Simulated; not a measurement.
# Ga2O3: band edges against volume, part 3 of 4

How do the gap and the masses of Ga2O3 follow its volume? The cell was relaxed beforehand at this level; its volume lies 0.6 % over that of the starting entry.

DFT r2SCAN, scalar-relativistic, plane waves, PAW; PAW set soft_1.

So far, gap (eV): step 4 (band edges, V/V0 = 1) 3.04; step 6 (cell volume -2.0 %) 3.20; step 8 (cell volume +2.0 %) 2.88; step 10 (cell volume -4.0 %) 3.37; step 12 (cell volume +4.0 %) 2.72.

## Step 14: Band edges, V/V0 = 0.94

Input file input.yaml:

```yaml
crystal:
  lattice:
    - [5.9454784399, -1.4933383051, -0.0141511817]
    - [5.9454784399, 1.4933383051, -0.0141511817]
    - [-1.3623881493, 0.0, 5.5615330731]
  atoms:
    - { symbol: Ga, position: [0.0936683691, 0.0936683691, 0.7983309056] }
    - { symbol: Ga, position: [0.9063316309, 0.9063316309, 0.2016690944] }
    - { symbol: Ga, position: [0.6593539743, 0.6593539743, 0.3141424039] }
    - { symbol: Ga, position: [0.3406460257, 0.3406460257, 0.6858575961] }
    - { symbol: O, position: [0.1720730177, 0.1720730177, 0.1107536106] }
    - { symbol: O, position: [0.8279269823, 0.8279269823, 0.8892463894] }
    - { symbol: O, position: [0.1708292253, 0.1708292253, 0.5574206932] }
    - { symbol: O, position: [0.8291707747, 0.8291707747, 0.4425793068] }
    - { symbol: O, position: [0.4956884457, 0.4956884457, 0.2501903901] }
    - { symbol: O, position: [0.5043115543, 0.5043115543, 0.7498096099] }
kpoints:
  mp_grid: { grid: [6, 6, 4] }
hamiltonian:
  xc: r2scan
  pseudopotentials: { kind: paw, paw: { folder: soft_1 } }
scf:
  occupations: { method: gaussian, width: 0.01 }
  n_extra_bands: 16
output:
  eigenvalues: true
  eigenstates:
    kpoints:
      - [0.0, 0.0, 0.0]
      - [0.007570018, 0.007570018, -0.001734646]
      - [-0.001901377, 0.001901377, 0.0]
      - [-1.8018e-05, -1.8018e-05, 0.007081164]
      - [0.004008334, 0.006697288, -0.00122658]
      - [0.006697288, 0.004008334, -0.00122658]
      - [0.005340071, 0.005340071, 0.003780559]
      - [0.005365552, 0.005365552, -0.006233719]
      [... 151 more points cut here ...]
basis:
  ecutwfc: 600.0
checkpoint:
  read: start.run
  write: ck
  compress: false
  write_wavefunctions: false
  write_every: 100000
```

Started as:

```
dft run input.yaml --threads 4 --pin off --max-ram 9216MiB --backend cpu --events-out ev --progress --plain --runs-dir out
```

Numbers of over 12 decimals in the logs are rounded to 6 here.

The log of the run:

```text
[...]
Crystal: 10 atoms, lattice volume = 98.700 Å³
Basis set: ecut = 600 eV, 3279 PW (Γ), FFT grids on a1−a2, a2, a3, exchange–correlation on 96×200×192 points (64 copies of the dense FFT grid, shifted against one another)
Bands: 60, of which v1, the nominal top of the filled ones, is band 44 counted from 1 (43 counted from 0)
Symmetry: 4 space group operations
[...]
k-points: 47 of 144
[...]
--- Band table (eV; the first three rows and the last of 47) ---
  k-point 0: bands = [... 40 lower, 7.9008, 8.0522, 8.2702, 8.5280, 12.1051, 15.3739, 16.3905, 16.7190, ... 12 higher]
  k-point 1: bands = [... 40 lower, 7.8795, 7.9789, 8.0773, 8.2905, 12.9919, 15.5510, 16.4672, 16.6663, ... 12 higher]
  k-point 2: bands = [... 40 lower, 7.7160, 7.8995, 8.1603, 8.2348, 14.5076, 14.5637, 16.7046, 16.9785, ... 12 higher]
  k-point 46: bands = [... 40 lower, 7.9092, 8.0205, 8.0538, 8.5161, 14.9827, 14.9900, 16.1518, 16.3739, ... 12 higher]
[key lines of the parts left out:]
SCF converged after 2 iterations
Free energy (F): -18577.658245 eV
Fermi energy:    10.316519 eV
```

Run time: 43 s. Hardware: 4 threads of Intel Xeon at 2.50GHz (Skylake/Cascade Lake), shared host; peak memory 1.2 GiB; 2.8 min of CPU time.

Principal masses from central differences at 0.008 and 0.03 1/Å; none where several bands meet, where no mass tensor could be fitted or where the gap at the point is too small for a parabola. Band extrema:

| band | point | k1 | k2 | k3 | valleys in the zone | degeneracy | E - E_VBM (eV) | direct gap there (eV) | m1 (m_e) | m2 (m_e) | m3 (m_e) | DOS mass of one valley (m_e) | conductivity mass (m_e) | non-parabolicity (1/eV) |
| --- | --- | --- | --- | --- | --- | --- | --- | --- | --- | --- | --- | --- | --- | --- |
| conduction | Γ | 0 | 0 | 0 | 1 | 1 | 3.547 | 3.577 | 0.27 | 0.277 | 0.285 | 0.277 | 0.277 | - |
| valence | (-0.44,-0.56,0.5) | -0.4412 | 0.4412 | -0.5 | 2 | 1 | 0 | 6.766 | 2.15 | 2.23 | 4.32 | 2.75 | 2.62 | - |
| valence | Γ | 0 | 0 | 0 | 1 | 1 | -0.03 | 3.577 | - | - | - | - | - | - |

The gap is 3.547 eV, +511 meV against the first member of the series.

## Step 15: Cell, V/V0 = 1.06

The cell differs from the one that the last finished run ended in (a 6.130 → 6.436 Å, b 6.130 → 6.436 Å, c 5.726 → 5.921 Å, γ 28.2 → 27.9°).

Input file input.yaml:

```yaml
crystal:
  lattice:
    - [6.2467932424, -1.5492199367, 0.0024310124]
    - [6.2467932424, 1.5492199367, 0.0024310124]
    - [-1.4154740622, 0.0, 5.7497960846]
  atoms:
    - { symbol: Ga, position: [0.0905124847, 0.0905124847, 0.7947878088] }
    - { symbol: Ga, position: [0.9094875153, 0.9094875153, 0.2052121912] }
    - { symbol: Ga, position: [0.6587114341, 0.6587114341, 0.3144454624] }
    - { symbol: Ga, position: [0.3412885659, 0.3412885659, 0.6855545376] }
    - { symbol: O, position: [0.1641804307, 0.1641804307, 0.1091227909] }
    - { symbol: O, position: [0.8358195693, 0.8358195693, 0.8908772091] }
    - { symbol: O, position: [0.1733367906, 0.1733367906, 0.5635407156] }
    - { symbol: O, position: [0.8266632094, 0.8266632094, 0.4364592844] }
    - { symbol: O, position: [0.4962567764, 0.4962567764, 0.2562296839] }
    - { symbol: O, position: [0.5037432236, 0.5037432236, 0.7437703161] }
kpoints:
  mp_grid: { grid: [6, 6, 4] }
hamiltonian:
  xc: r2scan
  pseudopotentials: { kind: paw, paw: { folder: soft_1 } }
scf:
  occupations: { method: gaussian, width: 0.02 }
output:
  forces: true
  stress: true
  eigenvalues: true
basis:
  ecutwfc: 600.0
relax:
  adjacent_minimum: "off"
  f_tol: 0.001
  max_steps: 60
  cell: { stress_tol: 0.02, fix: [volume] }
```

The log of the run:

```text
[...]
Crystal: 10 atoms, lattice volume = 111.300 Å³
Basis set: ecut = 600 eV, 3707 PW (Γ), FFT grids on a1−a2, a2, a3, exchange–correlation on 100×216×192 points (64 copies of the dense FFT grid, shifted against one another)
Bands: 54, of which v1, the nominal top of the filled ones, is band 44 counted from 1 (43 counted from 0)
Symmetry: 4 space group operations
[...]
- { symbol: Ga, position: [0.657586, 0.657586, 0.315288] }
    - { symbol: Ga, position: [0.342414, 0.342414, 0.684712] }
    - { symbol: O, position: [0.158200, 0.158200, 0.110009] }
    - { symbol: O, position: [0.841800, 0.841800, 0.889991] }
    - { symbol: O, position: [0.174762, 0.174762, 0.567926] }
    - { symbol: O, position: [0.825238, 0.825238, 0.432074] }
    - { symbol: O, position: [0.495397, 0.495397, 0.258851] }
    - { symbol: O, position: [0.504603, 0.504603, 0.741149] }
[key lines of the parts left out:]
SCF converged after 5 iterations
Free energy (F): -18577.698551 eV
Fermi energy:    8.141260 eV
P = ⅓ Tr σ = -9.4264 GPa (-94.264 kbar)
```

It took 2.8 min on 4 threads; peak memory 1 GiB.

The pressure is -9.43 GPa.

## Step 16: Band edges, V/V0 = 1.06

Input file input.yaml:

```yaml
crystal:
  lattice:
    - [6.2841544272, -1.5448849418, 0.0054505786]
    - [6.2841544272, 1.5448849418, 0.0054505786]
    - [-1.4211531557, 0.0, 5.7309664728]
  atoms:
    - { symbol: Ga, position: [0.0891002028, 0.0891002028, 0.7937432038] }
    - { symbol: Ga, position: [0.9108997972, 0.9108997972, 0.2062567962] }
    - { symbol: Ga, position: [0.6575855036, 0.6575855036, 0.3152882471] }
    - { symbol: Ga, position: [0.3424144964, 0.3424144964, 0.6847117529] }
    - { symbol: O, position: [0.1581997392, 0.1581997392, 0.1100087386] }
    - { symbol: O, position: [0.8418002608, 0.8418002608, 0.8899912614] }
    - { symbol: O, position: [0.1747616516, 0.1747616516, 0.5679260419] }
    - { symbol: O, position: [0.8252383484, 0.8252383484, 0.4320739581] }
    - { symbol: O, position: [0.4953973292, 0.4953973292, 0.2588508855] }
    - { symbol: O, position: [0.5046026708, 0.5046026708, 0.7411491145] }
kpoints:
  mp_grid: { grid: [6, 6, 4] }
hamiltonian:
  xc: r2scan
  pseudopotentials: { kind: paw, paw: { folder: soft_1 } }
scf:
  occupations: { method: gaussian, width: 0.01 }
  n_extra_bands: 16
output:
  eigenvalues: true
  eigenstates:
    kpoints:
      - [0.0, 0.0, 0.0]
      - [0.008001234, 0.008001234, -0.001809468]
      - [-0.001967009, 0.001967009, 0.0]
      - [6.94e-06, 6.94e-06, 0.007296893]
      - [0.004266842, 0.007048612, -0.001279487]
      - [0.007048612, 0.004266842, -0.001279487]
      - [0.005662634, 0.005662634, 0.003880195]
      - [0.00565282, 0.00565282, -0.00643917]
      [... 151 more points cut here ...]
basis:
  ecutwfc: 600.0
checkpoint:
  read: start.run
  write: ck
  compress: false
  write_wavefunctions: false
  write_every: 100000
```

The log of the run:

```text
[...]
Crystal: 10 atoms, lattice volume = 111.300 Å³
Basis set: ecut = 600 eV, 3705 PW (Γ), FFT grids on a1−a2, a2, a3, exchange–correlation on 100×216×192 points (64 copies of the dense FFT grid, shifted against one another)
Bands: 60, of which v1, the nominal top of the filled ones, is band 44 counted from 1 (43 counted from 0)
Symmetry: 4 space group operations
[...]
k-points: 47 of 144
[...]
--- Band table (eV; the first three rows and the last of 47) ---
  k-point 0: bands = [... 40 lower, 6.2347, 6.4285, 6.5816, 6.8466, 9.4296, 12.8895, 13.8687, 14.0063, ... 12 higher]
  k-point 1: bands = [... 40 lower, 6.2515, 6.2772, 6.4804, 6.5967, 10.3508, 13.0530, 13.5349, 14.1906, ... 12 higher]
  k-point 2: bands = [... 40 lower, 6.2660, 6.3370, 6.3536, 6.5548, 11.7771, 12.0086, 13.7869, 14.4044, ... 12 higher]
  k-point 46: bands = [... 40 lower, 6.2179, 6.2550, 6.2948, 6.8529, 12.2135, 12.4662, 13.2633, 13.6512, ... 12 higher]
[key lines of the parts left out:]
SCF converged after 2 iterations
Free energy (F): -18577.698551 eV
Fermi energy:    8.141260 eV
```

Run time: 46 s. Hardware: 4 threads; peak memory 1.3 GiB.

Principal masses from central differences at 0.008 and 0.03 1/Å; none where several bands meet, where no mass tensor could be fitted or where the gap at the point is too small for a parabola. Band extrema:

| band | point | k1 | k2 | k3 | valleys in the zone | degeneracy | E - E_VBM (eV) | direct gap there (eV) | m1 (m_e) | m2 (m_e) | m3 (m_e) | DOS mass of one valley (m_e) | conductivity mass (m_e) | non-parabolicity (1/eV) |
| --- | --- | --- | --- | --- | --- | --- | --- | --- | --- | --- | --- | --- | --- | --- |
| conduction | Γ | 0 | 0 | 0 | 1 | 1 | 2.569 | 2.583 | 0.231 | 0.243 | 0.246 | 0.24 | 0.24 | - |
| valence | (-0.46,-0.54,0.5) | -0.4559 | 0.4559 | -0.5 | 2 | 1 | 0 | 5.587 | 4.03 | 5.12 | 7.46 | 5.36 | 5.19 | - |
| valence | Γ | 0 | 0 | 0 | 1 | 1 | -0.014 | 2.583 | - | - | - | - | - | - |

The gap is 2.569 eV, -467 meV against the first member of the series.

## Step 17: Cell, V/V0 = 0.91

The cell differs from the one that the last finished run ended in (a 6.471 → 6.117 Å, b 6.471 → 6.117 Å, c 5.905 → 5.628 Å, γ 27.6 → 27.9°).

Input file input.yaml:

```yaml
crystal:
  lattice:
    - [5.937026319, -1.4723969854, 0.002310463]
    - [5.937026319, 1.4723969854, 0.002310463]
    - [-1.3452833214, 0.0, 5.4646743311]
  atoms:
    - { symbol: Ga, position: [0.0905124847, 0.0905124847, 0.7947878088] }
    - { symbol: Ga, position: [0.9094875153, 0.9094875153, 0.2052121912] }
    - { symbol: Ga, position: [0.6587114341, 0.6587114341, 0.3144454624] }
    - { symbol: Ga, position: [0.3412885659, 0.3412885659, 0.6855545376] }
    - { symbol: O, position: [0.1641804307, 0.1641804307, 0.1091227909] }
    - { symbol: O, position: [0.8358195693, 0.8358195693, 0.8908772091] }
    - { symbol: O, position: [0.1733367906, 0.1733367906, 0.5635407156] }
    - { symbol: O, position: [0.8266632094, 0.8266632094, 0.4364592844] }
    - { symbol: O, position: [0.4962567764, 0.4962567764, 0.2562296839] }
    - { symbol: O, position: [0.5037432236, 0.5037432236, 0.7437703161] }
kpoints:
  mp_grid: { grid: [6, 6, 4] }
hamiltonian:
  xc: r2scan
  pseudopotentials: { kind: paw, paw: { folder: soft_1 } }
scf:
  occupations: { method: gaussian, width: 0.02 }
output:
  forces: true
  stress: true
  eigenvalues: true
basis:
  ecutwfc: 600.0
relax:
  adjacent_minimum: "off"
  f_tol: 0.001
  max_steps: 60
  cell: { stress_tol: 0.02, fix: [volume] }
```

The log of the run:

```text
[...]
Crystal: 10 atoms, lattice volume = 95.550 Å³
Basis set: ecut = 600 eV, 3201 PW (Γ), FFT grids on a1−a2, a2, a3, exchange–correlation on 96×200×180 points (64 copies of the dense FFT grid, shifted against one another)
Bands: 54, of which v1, the nominal top of the filled ones, is band 44 counted from 1 (43 counted from 0)
Symmetry: 4 space group operations
[...]
- { symbol: Ga, position: [0.658447, 0.658447, 0.315688] }
    - { symbol: Ga, position: [0.341553, 0.341553, 0.684312] }
    - { symbol: O, position: [0.178732, 0.178732, 0.116389] }
    - { symbol: O, position: [0.821268, 0.821268, 0.883611] }
    - { symbol: O, position: [0.168010, 0.168010, 0.551927] }
    - { symbol: O, position: [0.831990, 0.831990, 0.448073] }
    - { symbol: O, position: [0.492572, 0.492572, 0.241848] }
    - { symbol: O, position: [0.507428, 0.507428, 0.758152] }
[key lines of the parts left out:]
SCF converged after 5 iterations
Free energy (F): -18577.344030 eV
Fermi energy:    10.928886 eV
P = ⅓ Tr σ = 19.3593 GPa (193.593 kbar)
```

Elapsed: 2.9 min, on 4 threads; peak memory 0.94 GiB; 11 min of CPU time.

The pressure is 19.36 GPa.

## Step 18: Band edges, V/V0 = 0.91

Input file input.yaml:

```yaml
crystal:
  lattice:
    - [5.798304021, -1.4825470054, -0.0542210886]
    - [5.798304021, 1.4825470054, -0.0542210886]
    - [-1.3659249729, 0.0, 5.570411976]
  atoms:
    - { symbol: Ga, position: [0.0991577513, 0.0991577513, 0.8041952268] }
    - { symbol: Ga, position: [0.9008422487, 0.9008422487, 0.1958047732] }
    - { symbol: Ga, position: [0.6584469001, 0.6584469001, 0.3156880327] }
    - { symbol: Ga, position: [0.3415530999, 0.3415530999, 0.6843119673] }
    - { symbol: O, position: [0.1787322257, 0.1787322257, 0.1163894891] }
    - { symbol: O, position: [0.8212677743, 0.8212677743, 0.8836105109] }
    - { symbol: O, position: [0.1680102181, 0.1680102181, 0.5519270877] }
    - { symbol: O, position: [0.8319897819, 0.8319897819, 0.4480729123] }
    - { symbol: O, position: [0.4925717328, 0.4925717328, 0.2418483268] }
    - { symbol: O, position: [0.5074282672, 0.5074282672, 0.7581516732] }
kpoints:
  mp_grid: { grid: [6, 6, 4] }
hamiltonian:
  xc: r2scan
  pseudopotentials: { kind: paw, paw: { folder: soft_1 } }
scf:
  occupations: { method: gaussian, width: 0.01 }
  n_extra_bands: 16
output:
  eigenvalues: true
  eigenstates:
    kpoints:
      - [0.0, 0.0, 0.0]
      - [0.00738263, 0.00738263, -0.00173915]
      - [-0.001887637, 0.001887637, 0.0]
      - [-6.9036e-05, -6.9036e-05, 0.007092469]
      - [0.003885546, 0.006555069, -0.001229765]
      - [0.006555069, 0.003885546, -0.001229765]
      - [0.005171492, 0.005171492, 0.003785368]
      - [0.005269124, 0.005269124, -0.006244897]
      [... 151 more points cut here ...]
basis:
  ecutwfc: 600.0
checkpoint:
  read: start.run
  write: ck
  compress: false
  write_wavefunctions: false
  write_every: 100000
```

The log of the run:

```text
[...]
Crystal: 10 atoms, lattice volume = 95.550 Å³
Basis set: ecut = 600 eV, 3179 PW (Γ), FFT grids on a1−a2, a2, a3, exchange–correlation on 96×192×192 points (64 copies of the dense FFT grid, shifted against one another)
Bands: 60, of which v1, the nominal top of the filled ones, is band 44 counted from 1 (43 counted from 0)
Symmetry: 4 space group operations
[...]
k-points: 47 of 144
[...]
--- Band table (eV; the first three rows and the last of 47) ---
  k-point 0: bands = [... 40 lower, 8.3942, 8.5934, 8.7086, 9.0148, 12.8430, 16.0576, 17.1874, 17.5260, ... 12 higher]
  k-point 1: bands = [... 40 lower, 8.3580, 8.4230, 8.6076, 8.7259, 13.7182, 16.2284, 17.2579, 17.4907, ... 12 higher]
  k-point 2: bands = [... 40 lower, 8.1058, 8.3844, 8.6500, 8.7027, 15.1521, 15.3732, 17.5570, 17.5907, ... 12 higher]
  k-point 46: bands = [... 40 lower, 8.4584, 8.6188, 8.6215, 8.9339, 15.7029, 15.7996, 16.9830, 17.0076, ... 12 higher]
[key lines of the parts left out:]
SCF converged after 2 iterations
Free energy (F): -18577.344030 eV
Fermi energy:    10.928887 eV
```

Run time: 41 s. Hardware: 4 threads; peak memory 1.1 GiB.

Principal masses from central differences at 0.008 and 0.03 1/Å; none where several bands meet, where no mass tensor could be fitted or where the gap at the point is too small for a parabola. Band extrema:

| band | point | k1 | k2 | k3 | valleys in the zone | degeneracy | E - E_VBM (eV) | direct gap there (eV) | m1 (m_e) | m2 (m_e) | m3 (m_e) | DOS mass of one valley (m_e) | conductivity mass (m_e) | non-parabolicity (1/eV) |
| --- | --- | --- | --- | --- | --- | --- | --- | --- | --- | --- | --- | --- | --- | --- |
| conduction | Γ | 0 | 0 | 0 | 1 | 1 | 3.828 | 3.828 | 0.279 | 0.282 | 0.297 | 0.286 | 0.286 | - |
| valence | (0.57,0.43,-0.5) | -0.433 | 0.4331 | -0.4999 | 2 | 1 | -0.0056 | 7.124 | 1.7 | 1.76 | 5.34 | 2.52 | 2.24 | - |
| valence | Γ | 0 | 0 | 0 | 1 | 1 | 0 | 3.828 | - | - | - | - | - | - |

The gap is 3.828 eV, +792 meV against the first member of the series. An edge has no usable curvature at the listed point, so the true extremum may lie a little off it.

## Step 19: Cell, V/V0 = 0.88

The cell differs from the one that the last finished run ended in (a 5.985 → 6.049 Å, b 5.985 → 6.049 Å, c 5.735 → 5.565 Å, α 103.9 → 103.4°, β 103.9 → 103.4°, γ 28.7 → 27.9°).

Input file input.yaml:

```yaml
crystal:
  lattice:
    - [5.8710538993, -1.4560356646, 0.002284789]
    - [5.8710538993, 1.4560356646, 0.002284789]
    - [-1.3303344916, 0.0, 5.4039507013]
  atoms:
    - { symbol: Ga, position: [0.0905124847, 0.0905124847, 0.7947878088] }
    - { symbol: Ga, position: [0.9094875153, 0.9094875153, 0.2052121912] }
    - { symbol: Ga, position: [0.6587114341, 0.6587114341, 0.3144454624] }
    - { symbol: Ga, position: [0.3412885659, 0.3412885659, 0.6855545376] }
    - { symbol: O, position: [0.1641804307, 0.1641804307, 0.1091227909] }
    - { symbol: O, position: [0.8358195693, 0.8358195693, 0.8908772091] }
    - { symbol: O, position: [0.1733367906, 0.1733367906, 0.5635407156] }
    - { symbol: O, position: [0.8266632094, 0.8266632094, 0.4364592844] }
    - { symbol: O, position: [0.4962567764, 0.4962567764, 0.2562296839] }
    - { symbol: O, position: [0.5037432236, 0.5037432236, 0.7437703161] }
kpoints:
  mp_grid: { grid: [6, 6, 4] }
hamiltonian:
  xc: r2scan
  pseudopotentials: { kind: paw, paw: { folder: soft_1 } }
scf:
  occupations: { method: gaussian, width: 0.02 }
output:
  forces: true
  stress: true
  eigenvalues: true
basis:
  ecutwfc: 600.0
relax:
  adjacent_minimum: "off"
  f_tol: 0.001
  max_steps: 60
  cell: { stress_tol: 0.02, fix: [volume] }
```

The log of the run:

```text
[...]
Crystal: 10 atoms, lattice volume = 92.400 Å³
Basis set: ecut = 600 eV, 3073 PW (Γ), FFT grids on a1−a2, a2, a3, exchange–correlation on 96×200×180 points (64 copies of the dense FFT grid, shifted against one another)
Bands: 54, of which v1, the nominal top of the filled ones, is band 44 counted from 1 (43 counted from 0)
Symmetry: 4 space group operations
[...]
- { symbol: Ga, position: [0.651534, 0.651534, 0.327468] }
    - { symbol: Ga, position: [0.348466, 0.348466, 0.672532] }
    - { symbol: O, position: [0.198558, 0.198558, 0.138126] }
    - { symbol: O, position: [0.801442, 0.801442, 0.861874] }
    - { symbol: O, position: [0.157059, 0.157059, 0.537123] }
    - { symbol: O, position: [0.842941, 0.842941, 0.462877] }
    - { symbol: O, position: [0.478089, 0.478089, 0.207991] }
    - { symbol: O, position: [0.521911, 0.521911, 0.792009] }
[key lines of the parts left out:]
SCF converged after 4 iterations
Free energy (F): -18576.966389 eV
Fermi energy:    11.519793 eV
P = ⅓ Tr σ = 19.8097 GPa (198.097 kbar)
```

It took 5.8 min on 4 threads; peak memory 0.94 GiB; 22 min of CPU time.

The pressure is 19.81 GPa.

(Continued in part 4 of 4.)

[Launcher and loader lines and one remark on files are left out of these logs.]

[Logs are printed without paths, hosts, clocks, repeated set-up lines and the standing remarks that a program may print on its own settings, such as how far it seeks lower states.]

[Hosts, paths, dates, database ids (printed as entryN), source tags and the programs' standing remarks are cut or masked in the printed files.]
